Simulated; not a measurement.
**MgH2 (P4_2/mnm): V_H, q = 0**

Aim: the structure, spin and electronic states of V_H in MgH2 (P4_2/mnm) with charge 0. The model is a cell of 72 host atoms with 1 H taken out.

Method: plane-wave PAW DFT, PBE; relaxation and single points of a defect supercell.

## 1. The structure

The cell holds 71 atoms: 24 Mg and 47 H. Cell: a = 9.033 Å, b = 9.033 Å, c = 9.039 Å, α = 90.0°, β = 90.0°, γ = 90.0°. It derives from MgH2 (space group P4_2/mnm). Nearest the centre at fractional (0.402, 0.598, 0.500): Mg25 at 1.94 Å, Mg67 at 1.96 Å, Mg61 at 1.96 Å, H47 at 2.50 Å, H70 at 2.76 Å, H15 at 2.76 Å, H9 at 2.76 Å, H64 at 2.76 Å.

Coordinates:

```xyz
71
Lattice="9.0326 0.0000 0.0000 0.0000 9.0326 0.0000 0.0000 0.0000 9.0391" Properties=species:S:1:pos:R:3 pbc="T T T"
Mg    2.2581    2.2581    1.5065
Mg    0.0000    0.0000    0.0000
H     3.1418    3.1418    0.0000
H     3.6326    0.8836    1.5065
H     1.3745    1.3745    0.0000
H     0.8836    3.6326    1.5065
Mg    2.2581    2.2581    4.5195
Mg    0.0000    0.0000    3.0130
H     3.1418    3.1418    3.0130
H     3.6326    0.8836    4.5195
H     1.3745    1.3745    3.0130
H     0.8836    3.6326    4.5195
Mg    2.2581    2.2581    7.5326
Mg    0.0000    0.0000    6.0261
H     3.1418    3.1418    6.0261
H     3.6326    0.8836    7.5326
H     1.3745    1.3745    6.0261
H     0.8836    3.6326    7.5326
Mg    2.2581    6.7744    1.5065
Mg    0.0000    4.5163    0.0000
H     3.1418    7.6581    0.0000
H     3.6326    5.3999    1.5065
H     1.3745    5.8908    0.0000
H     0.8836    8.1489    1.5065
Mg    2.2581    6.7744    4.5195
Mg    0.0000    4.5163    3.0130
H     3.1418    7.6581    3.0130
H     1.3745    5.8908    3.0130
H     0.8836    8.1489    4.5195
Mg    2.2581    6.7744    7.5326
Mg    0.0000    4.5163    6.0261
H     3.1418    7.6581    6.0261
H     3.6326    5.3999    7.5326
H     1.3745    5.8908    6.0261
H     0.8836    8.1489    7.5326
Mg    6.7744    2.2581    1.5065
Mg    4.5163    0.0000    0.0000
H     7.6581    3.1418    0.0000
H     8.1489    0.8836    1.5065
H     5.8908    1.3745    0.0000
H     5.3999    3.6326    1.5065
Mg    6.7744    2.2581    4.5195
Mg    4.5163    0.0000    3.0130
H     7.6581    3.1418    3.0130
H     8.1489    0.8836    4.5195
H     5.8908    1.3745    3.0130
H     5.3999    3.6326    4.5195
Mg    6.7744    2.2581    7.5326
Mg    4.5163    0.0000    6.0261
H     7.6581    3.1418    6.0261
H     8.1489    0.8836    7.5326
H     5.8908    1.3745    6.0261
H     5.3999    3.6326    7.5326
Mg    6.7744    6.7744    1.5065
Mg    4.5163    4.5163    0.0000
H     7.6581    7.6581    0.0000
H     8.1489    5.3999    1.5065
H     5.8908    5.8908    0.0000
H     5.3999    8.1489    1.5065
Mg    6.7744    6.7744    4.5195
Mg    4.5163    4.5163    3.0130
H     7.6581    7.6581    3.0130
H     8.1489    5.3999    4.5195
H     5.8908    5.8908    3.0130
H     5.3999    8.1489    4.5195
Mg    6.7744    6.7744    7.5326
Mg    4.5163    4.5163    6.0261
H     7.6581    7.6581    6.0261
H     8.1489    5.3999    7.5326
H     5.8908    5.8908    6.0261
H     5.3999    8.1489    7.5326
```

Screening for the image-charge correction: ε∞ = (4.15, 4.15, 4.20), ε0 = (11.83, 11.83, 8.63), computed on the host (DFPT, PBEsol).

The cell's shortest repeat is 9.0 Å.

The total moment is held at 1 μB.

## 2. Relaxation, PBE

Each atom starts 0.05 Å or so off its site in a random direction: a symmetric start keeps its symmetry, and would miss off-centre moves and Jahn–Teller distortions. Forces are taken at the zone centre alone. The electron count is odd, so at least one spin is unpaired; this run locks the moment at 1 μB.

The input, q0_M1.relax/input.yaml:

```yaml
crystal:
  lattice:
    - [4.51628941, 0.0, 0.0]
    - [0.0, 4.51628941, 0.0]
    - [0.0, 0.0, 3.01303247]
  atoms:
    - { symbol: Mg, position: [0.5, 0.5, 0.5] }
    - { symbol: Mg, position: [0.0, 0.0, 0.0] }
    - { symbol: H, position: [0.695657, 0.695657, 0.0] }
    - { symbol: H, position: [0.804343, 0.195657, 0.5] }
    - { symbol: H, position: [0.304343, 0.304343, 0.0] }
    - { symbol: H, position: [0.195657, 0.804343, 0.5] }
  supercell: [2, 2, 3]
  defects: [{ vacancy: 27 }]
basis:
  ecutwfc: 420
  xc_grid: 2
hamiltonian:
  xc: pbe
  pseudopotentials: { kind: paw, paw: { folder: soft_1 } }
kpoints:
  mp_grid: { grid: [1, 1, 1] }
magnetization:
  spin_polarized: true
  initial_magnetization: 1
  spin_locking: { lock_magnetization: hard }
scf:
  occupations: { method: fixed }
  max_iter: 100
output:
  forces: true
  charged_corrections:
    epsilon: [4.15, 4.15, 4.2]
    static_epsilon: [11.83, 11.83, 8.63]
    defect_position: [0.402171, 0.597829, 0.5]
relax:
  f_tol: 0.02
  max_steps: 60
  random_displacement: { amplitude: 0.05, seed: 2157 }
checkpoint:
  write: "../q0_M1.relax.run"
  compress: false
  write_wavefunctions: true
  write_every: 100000
```

Launch:

```console
> dft run input.yaml --threads 4 --pin off --max-ram 17899MiB --backend cpu --events-out ev --progress --plain --runs-dir out
```

Numbers of over 12 decimals in the logs are rounded to 6 here.

What it wrote:

```text
[... repeated set-up lines and file paths are left out, and long positions are rounded to six places ...]
Engine: dft, x86_64-unknown-linux-gnu
Pseudopotentials: kind: paw
Pseudopotential: Mg, paw, valence charge 10, recommended cutoff 420 eV (normal), soft_1/Mg.paw
Pseudopotential: H, paw, valence charge 1, recommended cutoff 420 eV (normal), soft_1/H.paw
Functional definition: PBE
  parameter kappa = 0.804
  parameter beta = 0.066725
  exchange = pbe_x(kappa = kappa, mu = beta*pi^2/3)
  correlation = pbe_c(beta = beta)
Crystal: 71 atoms, lattice volume = 737.477 Å³
Basis set: ecut = 420 eV, 14371 PW (Γ), exchange–correlation on 128×128×128 points (8 copies of the dense FFT grid, shifted against one another)
Bands: 215, of which v1, the nominal top of the filled ones, is band 144 counted from 1 (143 counted from 0)
Symmetry: 1 space group operations
k-points: 1
Non-local potential: Mg, projectors of the file, l = 0: 3, l = 1: 2, l = 2: 1
Non-local potential: H, projectors of the file, l = 0: 2, l = 1: 1
PAW form: soft (Blöchl's): semilocal exchange-correlation on the pseudo side does not see the compensation charge
PAW one-centre angular grid: Mg, 110 points (default); XC on 64 Gauss nodes
PAW one-centre angular grid: H, 110 points (default); XC on 64 Gauss nodes
Initial density: superposition of atomic densities (chi_scale 0.1, normalization cell, long waves kept (reshape's long-wave potential 0.02 eV rms))
Starting moments: Σ|m| = 1 μB on 71 of 71 sites
Initial wavefunctions: pseudopotential atomic-orbital guess
Functional: x = pbe(κ = 0.804, μ = 0.219515), c = pbe(β = 0.066725)
SCF iter   1: F=—  HF=-46943.116451 eV  |F-HF|=—  |Δ(HF+E_count)|=         —  Δρ=4.22e-2 (↑4.19e-2 ↓4.22e-2)  dr2=4.64e1  dr2_m=4.74e-2  M=1.000 μB ∫|m|=1.028 μB  β_m=0.30  ethr=3.10e-3  ⟨swp⟩=5.0  Hψ=1224  notcnv=0  defer=130
preconditioner: auto → Resta (q_TF=auto, 2.331 Å⁻¹)  ε∞=2.5  [insulator: Δε(μ)=1.330 eV  Ē_g=11.005 eV  n_scr=170 (ndim 8)  ℏωp=13.3 eV  f_vac=0.000  ε∞_Penn≈2.5]
spin=Collinear: Resta preconditioning applied to the charge; magnetization (m = ρ↑ − ρ↓) channel mixes plain (no charge-response kernel on spin).
SCF iter   2: F=—  HF=-46934.642962 eV  |F-HF|=—  |Δ(HF+E_count)|=    8.47e0  Δρ=2.85e-2 (↑2.82e-2 ↓2.85e-2)  dr2=2.21e1  dr2_m=2.92e-2  M=1.000 μB ∫|m|=1.030 μB  β_m=0.63  ethr=3.10e-3  ⟨swp⟩=2.0  Hψ=495  notcnv=0  defer=135
SCF iter   3: F=—  HF=-46927.432038 eV  |F-HF|=—  |Δ(HF+E_count)|=    7.21e0  Δρ=2.87e-3 (↑2.87e-3 ↓2.79e-3)  dr2=9.60e-2  dr2_m=5.65e-4  M=1.000 μB ∫|m|=1.064 μB  β_m=0.82  ethr=3.10e-3  ⟨swp⟩=2.5  Hψ=478  notcnv=0  defer=135
SCF iter   4: F=—  HF=-46927.533032 eV  |F-HF|=—  |Δ(HF+E_count)|=   1.01e-1  Δρ=4.57e-4 (↑4.57e-4 ↓4.29e-4)  dr2=5.12e-3  dr2_m=2.17e-5  M=1.000 μB ∫|m|=1.071 μB  β_m=0.91  ethr=3.34e-5  ⟨swp⟩=3.5  Hψ=748  notcnv=0  defer=139
SCF iter   5: F=—  HF=-46927.537979 eV  |F-HF|=—  |Δ(HF+E_count)|=   4.95e-3  Δρ=1.12e-4 (↑1.12e-4 ↓1.11e-4)  dr2=2.44e-4  dr2_m=5.01e-7  M=1.000 μB ∫|m|=1.072 μB  β_m=0.85  ethr=1.78e-6  ⟨swp⟩=2.5  Hψ=659  notcnv=0  defer=139
SCF iter   6: F=—  HF=-46927.538093 eV  |F-HF|=—  |Δ(HF+E_count)|=   1.14e-4  Δρ=2.46e-5 (↑2.39e-5 ↓2.46e-5)  dr2=2.34e-5  dr2_m=1.67e-7  M=1.000 μB ∫|m|=1.072 μB  β_m=0.93  ethr=8.51e-8  ⟨swp⟩=2.0  Hψ=592  notcnv=0  defer=139
SCF iter   7: F=-46927.538125 eV  HF=-46927.538125 eV  |F-HF|=3.14e-7  |Δ(HF+E_count)|=   3.11e-5  Δρ=3.86e-6 (↑3.86e-6 ↓3.85e-6)  dr2=6.38e-7  dr2_m=2.19e-9  M=1.000 μB ∫|m|=1.072 μB  ethr=3.48e-9  ⟨swp⟩=4.0  Hψ=1015  notcnv=0
SCF 1 converged in 7 iterations: F = -46927.538125 eV  dr2 = 6.38e-7
  greatest PAW one-centre occupation: 1.000 electrons in one spin orbital (limit 2), on the Mg atom at site 60 (counted from 0), in its partial waves of l = 0
relax step   1: F+E_penalty+E_count = -46927.53812489 eV  Δ(F+E_penalty+E_count) = +0.000e0 eV  max|allowed force component| = 5.080e-1 eV/Å  Δτ_max = 0.0000 Å  (7 SCF iters, dr2 threshold 1.00e-5 eV, accepted)
[... the SCF cycles and remarks between the steps are left out from here to the last step ...]
relax step   2: F+E_penalty+E_count = -46927.63764206 eV  Δ(F+E_penalty+E_count) = -9.952e-2 eV  max|allowed force component| = 4.805e-1 eV/Å  Δτ_max = 0.1323 Å  (5 SCF iters, dr2 threshold 1.61e-5 eV, accepted)
relax step   3: F+E_penalty+E_count = -46927.93577243 eV  Δ(F+E_penalty+E_count) = -2.981e-1 eV  max|allowed force component| = 2.080e-2 eV/Å  Δτ_max = 0.0833 Å  (5 SCF iters, dr2 threshold 1.44e-5 eV, accepted)
relax step   4: F+E_penalty+E_count = -46927.93577291 eV  Δ(F+E_penalty+E_count) = -4.806e-7 eV  max|allowed force component| = 2.114e-2 eV/Å  Δτ_max = 0.0000 Å  (3 SCF iters, accepted)
SCF iter   1: F=—  HF=-46927.936621 eV  |F-HF|=—  |Δ(HF+E_count)|=         —  Δρ=3.01e-4 (↑3.01e-4 ↓2.96e-4)  dr2=1.75e-3  dr2_m=2.27e-6  M=1.000 μB ∫|m|=1.071 μB  β_m=0.30  ethr=8.14e-6  ⟨swp⟩=5.0  Hψ=653  notcnv=0  defer=139
SCF iter   2: F=—  HF=-46927.936485 eV  |F-HF|=—  |Δ(HF+E_count)|=   1.36e-4  Δρ=2.14e-4 (↑2.14e-4 ↓2.12e-4)  dr2=9.12e-4  dr2_m=1.19e-6  M=1.000 μB ∫|m|=1.071 μB  β_m=0.65  ethr=6.09e-7  ⟨swp⟩=1.0  Hψ=446  notcnv=0  defer=137
SCF iter   3: F=—  HF=-46927.936345 eV  |F-HF|=—  |Δ(HF+E_count)|=   1.40e-4  Δρ=1.28e-5 (↑1.24e-5 ↓1.28e-5)  dr2=4.05e-6  dr2_m=1.05e-8  M=1.000 μB ∫|m|=1.071 μB  β_m=0.81  ethr=3.18e-7  ⟨swp⟩=2.0  Hψ=431  notcnv=0  defer=133
SCF iter   4: F=—  HF=-46927.936760 eV  |F-HF|=—  |Δ(HF+E_count)|=   4.15e-4  Δρ=3.68e-6 (↑3.68e-6 ↓3.38e-6)  dr2=3.77e-7  dr2_m=1.99e-9  M=1.000 μB ∫|m|=1.071 μB  β_m=0.90  ethr=1.41e-9  ⟨swp⟩=2.0  Hψ=537  notcnv=0  defer=127
SCF iter   5: F=-46927.936761 eV  HF=-46927.936761 eV  |F-HF|=5.92e-9  |Δ(HF+E_count)|=   1.97e-7  Δρ=5.23e-7 (↑5.23e-7 ↓5.07e-7)  dr2=7.17e-9  dr2_m=4.08e-11  M=1.000 μB ∫|m|=1.071 μB  ethr=3.48e-11  ⟨swp⟩=3.0  Hψ=1011  notcnv=0
SCF 5 converged in 5 iterations: F = -46927.936761 eV  dr2 = 7.17e-9
relax step   5: F+E_penalty+E_count = -46927.93676060 eV  Δ(F+E_penalty+E_count) = -9.877e-4 eV  max|allowed force component| = 2.537e-3 eV/Å  Δτ_max = 0.0079 Å  (5 SCF iters, accepted)
NSCF: frozen V_eff on 1 k-points
the search or the solves at the SCF's close seem to have found levels that the self-consistency loop had missed (the run counts 1). By its estimate they hold under 1e-12 electrons; where the run keeps them, the occupations were computed again with them
SCF converged after 5 iterations
Magnetization: 1.0000 μB (144.0000 up, 143.0000 down)
Absolute magnetization: 1.0656 μB (∫|ρ↑−ρ↓|, with the PAW one-centre terms)
Spin contamination: 0.0022 ħ² per cell (⟨S²⟩ above its minimum at these occupations)
Per-site moments (μB) at R_I (Å): [(0.000929629, 0.802303), (0.000387576, 0.801324), (0.00205505, 0.804358), [... 68 left out ...]
Free energy (F): -46927.936761 eV
Harris-Foulkes:  -46927.936761 eV  (|F-HF|=5.92e-9)
Internal energy: -46927.936761 eV  (E = F + TS)
E sigma→0 (E₀):  -46927.936761 eV
Fermi energy:    4.107577 (↑ 4.107577, ↓ 1.385668) eV
--- Per-component energies (eV) ---
  E_band       = -9038.497269
  E_kinetic    = 2342.034310
  E_local      = -43654.691198  (includes V_loc(G=0)·N_el)
  E_nonlocal   = 4698.124838
  E_hartree    = 15019.611847
  E_xc         = -1069.832530
  E_vxc        = -1380.560214  (∫ρ·V_xc dr)
  E_paw        = -7253.870157  (= ΣΔE_a)
  E_vpaw       = -1082.567953  (= ΣTr[D̂ρ^β])
  E_aug_tail   = -0.060268  (compensation charges beyond the density's cutoff)
  E_ewald      = -17009.253603
  E_smearing   = -0.000000  (= −TS)
  E_closure    = 0.000000  (closes the sum)
  Σ components = -46927.936761   (vs F -46927.936761, Δ=0.00e0)
--- Forces (eV/Å), atoms counted from 1 ---
  atom   1  Mg    -0.00020391     0.00040470    -0.00010651
  atom   2  Mg     0.00009440     0.00004871    -0.00041232
  [... 6 atoms left out ...]
  atom   9  H      0.00070120    -0.00061491    -0.00007279
  [... 5 atoms left out ...]
  atom  15  H     -0.00009597    -0.00013530     0.00010187
  [... 9 atoms left out ...]
  atom  25  Mg     0.00208386    -0.00253740     0.00007958
  [... 2 atoms left out ...]
  atom  28  H     -0.00026606     0.00025488    -0.00058016
  [... 5 atoms left out ...]
  atom  34  H     -0.00068665     0.00003849     0.00036941
  [... 12 atoms left out ...]
  atom  47  H     -0.00079830     0.00021817    -0.00041561
  [... 13 atoms left out ...]
  atom  61  Mg    -0.00046449     0.00025226    -0.00048648
  [... 2 atoms left out ...]
  atom  64  H      0.00077279     0.00020695    -0.00107996
  [... 2 atoms left out ...]
  atom  67  Mg    -0.00015874     0.00075075     0.00045869
  [... 2 atoms left out ...]
  atom  70  H      0.00057422     0.00002371    -0.00017995
  [... 1 atom left out ...]
  max |Σ_I F_I| component: 1.46e-5 eV/Å
--- Band table (eV) ---
  k-point 0 ↑: bands = ["-71.9160", "-71.8820", "-71.8810", "-71.8393", [... 207 left out ...] "13.5005", "13.5040", "13.6181", "13.8052"]
  k-point 0 ↓: bands = ["-71.8967", "-71.8618", "-71.8609", "-71.8361", [... 207 left out ...] "13.5242", "13.5519", "13.6662", "13.8320"]
--- Relaxed structure (5 steps of the walk, 5 accepted, 0 SCFs on fresh bases) ---
  F+E_penalty+E_count = -46927.93676060 eV   max|allowed force component| = 2.537e-3 eV/Å
  atoms:
    - { symbol: Mg, position: [0.249544, 0.250061, 0.166767] }
    - { symbol: Mg, position: [0.000604, -1.844857303395975e-5, 0.000250] }
    [... 6 atoms left out ...]
    - { symbol: H, position: [0.346754, 0.349178, 0.333096] }
    [... 5 atoms left out ...]
    - { symbol: H, position: [0.346815, 0.349116, 0.667330] }
    [... 9 atoms left out ...]
    - { symbol: Mg, position: [0.249873, 0.750752, 0.500211] }
    [... 2 atoms left out ...]
    - { symbol: H, position: [0.153249, 0.651963, 0.334006] }
    [... 5 atoms left out ...]
    - { symbol: H, position: [0.153290, 0.651960, 0.666430] }
    [... 12 atoms left out ...]
    - { symbol: H, position: [0.596239, 0.404391, 0.500235] }
    [... 13 atoms left out ...]
    - { symbol: Mg, position: [0.500497, 0.500084, 0.331755] }
    [... 2 atoms left out ...]
    - { symbol: H, position: [0.651456, 0.653765, 0.333156] }
    [... 2 atoms left out ...]
    - { symbol: Mg, position: [0.500493, 0.500078, 0.668698] }
    [... 2 atoms left out ...]
    - { symbol: H, position: [0.651453, 0.653767, 0.667369] }
    [... 1 atom left out ...]
```

Run time: 7.5 s. Hardware: 4 threads of AMD EPYC 9R45, shared host; peak memory 1.2 GiB.

[end of part 1 of 2]

[Logs are printed without paths, hosts, clocks, repeated set-up lines and the standing remarks that a program may print on its own settings, such as how far it seeks lower states.]

[Hosts, paths, dates, database ids (printed as entryN), source tags and the programs' standing remarks are cut or masked in the printed files.]

[A defect's name tells the site on which it was built; relaxed atoms can leave that site.]

[For some hosts the program warned that the k-mesh of the response run may be too coarse for force constants and the static dielectric constant; such warnings are not shown here.]
